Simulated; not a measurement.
## How PbSe (Clausthalite, Fm-3m) expands on warming

Aim: the lattice, expansion, heat capacity and bulk modulus of PbSe (Clausthalite) as it warms.

What experiment has found for this phase:
- heat capacity C_P per formula unit 50 J/mol/K near room temperature (given in “The role of ionized impurity scattering on the thermoelectric performances of rock salt AgPbmSnSe2+m”, 2016, arxiv:1604.03822)

Calculated with an electronic-structure code; DFT LDA, scalar-relativistic, plane waves, PAW, in the first sound run; inputs show where later runs differ.

Most raw output is cut from this account.

## 1. Starting point

The structure is cubic, space group Fm-3m (No. 225). The conventional cell has a = 6.121 Å, b = 6.121 Å, c = 6.121 Å, α = 90.00°, β = 90.00°, γ = 90.00°. Nearest to Pb lie 6 Se at 3.06 Å. Nearest to Se lie 6 Pb at 3.06 Å. Farther neighbours and most contacts between anions are not listed.

## 2. A first coarse run

Before spending time, one coarse run tells the gap and the pressure of the starting cell.

input.yaml

```yaml
crystal:
  lattice:
    - [0.0, 3.06065, 3.06065]
    - [3.06065, 0.0, 3.06065]
    - [3.06065, 3.06065, 0.0]
  atoms:
    - { symbol: Pb, position: [0.0, 0.0, 0.0] }
    - { symbol: Se, position: [0.5, 0.5, 0.5] }
kpoints:
  mp_grid: { grid: [6, 6, 6] }
hamiltonian:
  xc: lda
scf:
  occupations: { method: gaussian, width: 0.1 }
  lower_state_search: "off"
output:
  forces: true
  stress: true
  eigenvalues: true
```

On the command line:

```sh
> dft run input.yaml --threads 8 --pin off --max-ram 16384MiB --backend cpu --events-out ev --progress --plain --runs-dir out
```

Run time: 0.34 s. Hardware: 8 threads of Arm Neoverse V2, shared host; peak memory 0.41 GiB.

This step gave:

```yaml
pressure: -2.187 GPa
volume_per_atom: 28.67 Å³/atom
gap_on_the_k_mesh: 0.1853 eV
```

The start is under -2.2 GPa at this level and looks like an insulator or semiconductor on this mesh.

## 3. Finding the static equilibrium

Phonons are second derivatives about a minimum, so cell and atoms are relaxed first, inside the symmetry of the start.

input.yaml, the sections that differ from step 2:

```yaml
kpoints:
  mp_grid: { grid: [10, 10, 10] }
scf:
  occupations: { method: gaussian, width: 0.01 }
  lower_state_search: "off"
output:
  forces: true
  stress: true
  eigenvalues: true
  write_density: true
  write_potential: true
  elf: true
  volumetric_format: npy
relax:
  adjacent_minimum: "off"
  f_tol: 0.005
  max_steps: 80
  cell: { stress_tol: 0.05 }
# crystal, hamiltonian: as in step 2
```

Wall time 1.8 s (8 threads); peak memory 0.49 GiB.

Step by step:

```
step  energy less that of the first step (eV)  largest force component (eV/Å)  pressure (GPa)  volume (Å³)
   1                                   0.0000                          0.0000           -2.10        57.34
   2                                  -0.0112                          0.0000            1.19        54.00
   3                                  -0.0152                          0.0000           -0.03        55.17
  4*                                  -0.0149                          0.0000           -0.03        55.17
```

Relaxation steps marked * repeat the geometry before them on a plane-wave basis chosen anew for their cell, so energy and pressure can jump there.

The run keeps the 48 symmetry operations that it works with, so distortions that break them were not tested.

```
conventional cell, symmetrised  before  after  change
                         a (Å)   6.121  6.043  -1.3 %
                         b (Å)   6.121  6.043  -1.3 %
                         c (Å)   6.121  6.043  -1.3 %
              volume (Å³/atom)   28.67  27.58  -3.8 %
```

The relaxed structure:

```xyz
2
Lattice="0.0000 3.0215 3.0215 3.0215 0.0000 3.0215 3.0215 3.0215 0.0000" Properties=species:S:1:pos:R:3 pbc="T T T"
Pb    0.0000    0.0000    0.0000
Se    3.0215    3.0215    3.0215
```

This step gave:

```yaml
pressure: -0.02898 GPa
volume_per_atom: 27.58 Å³/atom
gap_on_the_k_mesh: 0.05094 eV
```

ELF in the ac plane of the conventional cell at fractional y = 0.000, with atoms of Pb and Se within 0.2 Å of it. It is the smooth field of the valence electrons, not physical close to the nuclei.

Ten even steps from '0' (0.01) to '9' (0.78), each cell a mean:
```
02434897459953430
34433799999842453
44322589998631344
33211245665310123
65420123332101345
99742234444213689
99973344335425899
47984342003436995
27984441003436994
69973353124435997
99962245444324899
87631123433212578
43210123443201234
43211367887421233
45422699999742344
13533799779953442
01444896249963430
```
Columns run along a (6.0 Å), rows up along c (6.0 Å), edges of the conventional cell, whose origin can differ from the input's. Atoms in or near the plane, at fractional coordinates: Pb at (0.00, 0.00), Pb at (0.50, 0.50), Se at (0.50, 0.00), Se at (0.00, 0.50).

Valence density in the ac plane of the conventional cell at fractional y = 0.000, with atoms of Pb and Se within 0.2 Å of it. It is the smooth field of the valence electrons, not physical close to the nuclei.

Ten steps, logarithmic in the rise over the least value, from '0' (0 e/Å³) to '9' (33 e/Å³), each cell a mean:
```
65310126984110246
43200013542100134
21100011211000012
10000000110000000
10000000100000001
21100011221000011
43100023443100124
86210135664201148
97310136764211259
74210124653100136
32100012332100112
11000001110000001
00000000000000000
11000001110000001
32100012321100123
54210124763100135
75310137984211246
```
Columns run along a (6.0 Å), rows up along c (6.0 Å), edges of the conventional cell, whose origin can differ from the input's. Atoms in or near the plane, at fractional coordinates: Pb at (0.00, 0.00), Pb at (0.50, 0.50), Se at (0.50, 0.00), Se at (0.00, 0.50).

Electrostatic potential energy in the ac plane of the conventional cell at fractional y = 0.000, with atoms of Pb and Se within 0.2 Å of it. With pseudopotentials it is smooth inside the atoms' cores, unlike the true potential.

Values in eV, 9 rows by 16 columns, each cell a mean:
```
-26 -30 -13   6  10   5  -8  -5  -4  -8  -2   9   9  -2 -26 -28
 -5   1   8  11  12  11   8   4   2   6  10  12  12   9   4  -3
  7   9  11  12  12  11   8   4   3   6  10  12  12  12  10   8
 -7  -7   2  10  10   2 -19 -28 -28 -26  -7   8  11   7  -5  -7
  3  -6  -6   8   8  -7 -31 -23 -18 -30 -20   5   9   2  -9   0
 -6  -4   6  11  10   5 -11 -23 -24 -18  -1   9  11   9   0  -6
  9  10  11  12  12  11  10   8   8   9  11  12  12  12  10   9
-16  -8   4  10  12  10   5  -2  -3   1   9  12  11   8  -2 -13
-21 -30 -18   5  10   3  -9  -2   1  -7  -4   8   8  -5 -29 -25
```
Columns run along a (6.0 Å; values clipped at the 3rd and 97th percentile), rows up along c (6.0 Å), edges of the conventional cell, whose origin can differ from the input's. Atoms in or near the plane, at fractional coordinates: Pb at (0.00, 0.00), Pb at (0.50, 0.50), Se at (0.50, 0.00), Se at (0.00, 0.50).

The relaxation ends with a pressure of -0.03 GPa.

## 4. Relaxing to small residual forces and stress

The relaxation is repeated with tighter thresholds on force and stress, since phonons are sensitive to what is left; a change of mesh or smearing in the input moves the cell too.

input.yaml

```yaml
crystal:
  lattice:
    - [0.0, 3.0214651372, 3.0214651372]
    - [3.0214651372, 0.0, 3.0214651372]
    - [3.0214651372, 3.0214651372, 0.0]
  atoms:
    - { symbol: Pb, position: [0.0, 0.0, 0.0] }
    - { symbol: Se, position: [0.5, 0.5, 0.5] }
kpoints:
  mp_grid: { grid: [12, 12, 12] }
hamiltonian:
  xc: lda
scf:
  occupations: { method: gaussian, width: 0.01 }
  lower_state_search: "off"
output:
  forces: true
  stress: true
  eigenvalues: true
relax:
  adjacent_minimum: "off"
  f_tol: 0.001
  max_steps: 60
  cell: { stress_tol: 0.01 }
```

It took 2.2 s on 8 threads; peak memory 0.52 GiB.

Little changed from the start: no atom moved by 0.005 Å and no cell edge by 0.1 %.

This step gave:

- pressure: -1.24e-4 GPa
- volume per atom: 27.57 Å³/atom
- gap on the k-mesh: 0.04922 eV

The residual pressure is -1.2e-4 GPa, small enough for phonons.

## 5. Phonons on strained cells

The study relaxes the crystal at several strains, solves the phonons on some of them and minimises the free energy at each temperature (static energy, vibrations, the electrons in a metal, and PV under a set pressure); the q-mesh sets how far the force constants reach.

input.yaml, the sections that differ from step 4:

```yaml
crystal:
  lattice:
    - [0.0, 3.0210229857, 3.0210229857]
    - [3.0210229857, 0.0, 3.0210229857]
    - [3.0210229857, 3.0210229857, 0.0]
  atoms:
    - { symbol: Pb, position: [0.0, 0.0, 0.0] }
    - { symbol: Se, position: [0.5, 0.5, 0.5] }
output:
  eigenvalues: true
phonons:
  method: dfpt
  qmesh: [2, 2, 2]
  temperatures: { t_max: 800.0, t_step: 50 }
  thermal_expansion: {}
# kpoints, hamiltonian, scf: as in step 4
# relax: removed
```

It took 5.9 min on 8 threads; peak memory 1.8 GiB.

Numbers from this step:

```yaml
pressure: -3.24e-5 GPa
gap_on_the_k_mesh: 0.04930 eV
volume_expansion_coefficient_at_298_k: 81.95 1e-6/K
c_p_at_298_k: 25.81 J/mol-atom/K
entropy_at_298_k: 50.34 J/mol-atom/K
isothermal_bulk_modulus_at_298_k: 36.13 GPa
grueneisen_parameter_at_298_k: 2.032
volume_at_298_k: 28.02 Å³/atom
principal_linear_expansion_coefficients_at_298_k: 27.32, 27.32, 27.32 1e-6/K
```

Strained cells of the study; zero-point energy where phonons were solved; the pressures are stresses at a fixed cutoff and can carry an offset from the finite basis. Expansion cells, by row:

```
cell  |a| (Å)  |b| (Å)  |c| (Å)  V (Å³/atom)  E - E_lowest (meV/atom)  pressure, compression positive (GPa)  gap (eV)  zero-point energy (meV/atom)
   1    4.272    4.272    4.272        27.57                        0                                -0.007    0.0493                             -
   2    4.307    4.307    4.307        28.24                    2.818                                -1.331    0.1322                             -
   3    4.238    4.238    4.238        26.92                     2.84                                 1.412   0.03783                             -
   4    4.272    4.272    4.272        27.57                        0                                 -0.01   0.04947                         15.46
   5    4.294    4.294    4.294        27.99                    1.119                                -0.855     0.102                         15.12
   6    4.318    4.318    4.318        28.47                    4.987                                -1.744    0.1587                         14.57
   7    4.341    4.341    4.341        28.92                    11.07                                 -2.52    0.2098                         14.01
   8     4.23     4.23     4.23        26.76                    4.455                                 1.803   0.06075                             -
   9    4.251    4.251    4.251        27.16                    1.113                                 0.861  0.004408                             -
  10    4.376    4.376    4.376        29.62                     24.4                                -3.579    0.2821                             -
  11    4.365    4.365    4.365         29.4                    19.62                                -3.255    0.2597                          13.4
  12    4.353    4.353    4.353        29.16                    15.06                                -2.895     0.235                         13.71
```

Quasi-harmonic; a, b, c are the run's own cell vectors. Expansion, by row:

```
T (K)  a (Å)  b (Å)  c (Å)  alpha (deg)  beta (deg)  gamma (deg)  cell volume (Å³/cell)  alpha_a (1e-6/K)  alpha_b (1e-6/K)  alpha_c (1e-6/K)  alpha_V (1e-6/K)  C_P (J/mol-atom/K)  C_V (J/mol-atom/K)  S (J/mol-atom/K)  B_T (GPa)  B_S (GPa)  Grueneisen  extrapolation  fit error (1e-6/K)
    0  4.275  4.275  4.275           60          60           60                  55.24                 0                 0                 0                 0                   0                   0                 0      52.66      52.66           -              0                   0
   50  4.276  4.276  4.276           60          60           60                  55.28              8.94              8.94              8.94             26.82               15.87               15.84             10.53      51.49      51.59       1.451              0                4.77
  100  4.278  4.278  4.278           60          60           60                  55.37             13.51             13.51             13.51             40.54               22.09               21.96             23.97      48.25      48.54       1.485              0                   1
  150  4.282  4.282  4.282           60          60           60                   55.5             16.68             16.68             16.68             50.05               23.83               23.54             33.31      44.75      45.29        1.59              0                6.11
  200  4.285  4.285  4.285           60          60           60                  55.65             19.94             19.94             19.94             59.83               24.64               24.14             40.28      41.44       42.3       1.721              0                10.8
  250   4.29   4.29   4.29           60          60           60                  55.83             23.55             23.55             23.55             70.64               25.24               24.43             45.85       38.5      39.77       1.871              0               13.42
298.1  4.295  4.295  4.295           60          60           60                  56.04             27.32             27.32             27.32             81.95               25.81               24.59             50.34      36.13      37.92       2.032              0               11.77
  300  4.296  4.296  4.296           60          60           60                  56.05             27.46             27.46             27.46             82.39               25.83               24.59              50.5      36.05      37.86       2.038              0                11.6
  350  4.302  4.302  4.302           60          60           60                  56.29             31.46             31.46             31.46             94.39                26.5               24.69             54.53       34.2      36.71       2.217              0                4.62
  400  4.309  4.309  4.309           60          60           60                  56.58             35.15             35.15             35.15             105.5               27.26               24.75             58.12      33.07      36.41         2.4              0               12.45
  450  4.317  4.317  4.317           60          60           60                  56.89             38.05             38.05             38.05             114.1               28.08                24.8             61.38      32.69      37.02       2.578              0               30.49
  500  4.325  4.325  4.325           60          60           60                  57.22             39.78             39.78             39.78             119.3               28.89               24.83             64.38      33.09       38.5        2.74              0               42.45
  550  4.334  4.334  4.334           60          60           60                  57.57             40.21             40.21             40.21             120.6                29.6               24.86             67.17      34.21      40.74       2.878              0                33.8
  600  4.343  4.343  4.343           60          60           60                  57.91             39.48             39.48             39.48             118.4               30.16               24.88             69.77      35.96      43.59       2.985              0               48.06
  650  4.351  4.351  4.351           60          60           60                  58.25             37.88             37.88             37.88             113.6               30.53                24.9              72.2      38.25       46.9       3.062              0               414.2
  700  4.359  4.359  4.359           60          60           60                  58.57             35.73             35.73             35.73             107.2               30.72               24.91             74.47      40.96      50.52       3.109           0.08                7539
  750  4.367  4.367  4.367           60          60           60                  58.88             33.33             33.33             33.33             99.98               30.78               24.93             76.59      44.02      54.35        3.13           0.17                   -
```

The expansion coefficient by temperature; values in 1e-6/K:

```
temperature (K)  volume  principal 1
              0       0            0
             50    26.8         8.94
            100    40.5         13.5
            150    50.0         16.7
            200    59.8         19.9
            250    70.6         23.6
            298    82.0         27.3
            300    82.4         27.5
            350    94.4         31.5
            400     105         35.1
            450     114         38.0
            500     119         39.8
            550     121         40.2
            600     118         39.5
            650     114         37.9
            700     107         35.7
            750   100.0         33.3
```

At 298 K the volume expansion is 81.9 × 10⁻⁶/K and B_T is 36.1 GPa. The log warns that this q-mesh is too narrow, so the figure can be far off. The program raised the cutoff to 487.2 eV by itself: with no cutoff typed, the study takes about 1.16 times the default for its relaxations and scales it with the volume for the phonons.

## 6. The quasi-harmonic study, q-mesh 4×4×4

Thermal expansion follows from how the free energy of the vibrations (and of the electrons in a metal) changes with strain, so the program makes strained cells, their phonons and a fit in one run.

Changes to input.yaml since step 5:

```diff
@@ -19,3 +19,3 @@
   method: dfpt
-  qmesh: [2, 2, 2]
+  qmesh: [4, 4, 4]
   temperatures: { t_max: 800.0, t_step: 50 }
```

The job ended after 33 min (8 threads; peak memory 4.9 GiB).

The run was cut off at its time limit.

(Part 1 of 2 ends here.)

[Logs are printed without paths, hosts, clocks, repeated set-up lines and the standing remarks that a program may print on its own settings, such as how far it seeks lower states.]

[Hosts, paths, dates, database ids (printed as entryN), source tags and the programs' standing remarks are cut or masked in the printed files.]

[A step with changed settings may run another functional than the one named; its input shows which.]

[Pressures of single members of a volume series are the stress at the run's cutoff; with an incomplete basis they can lie off −dE/dV of the same runs, and they are not shown converged.]
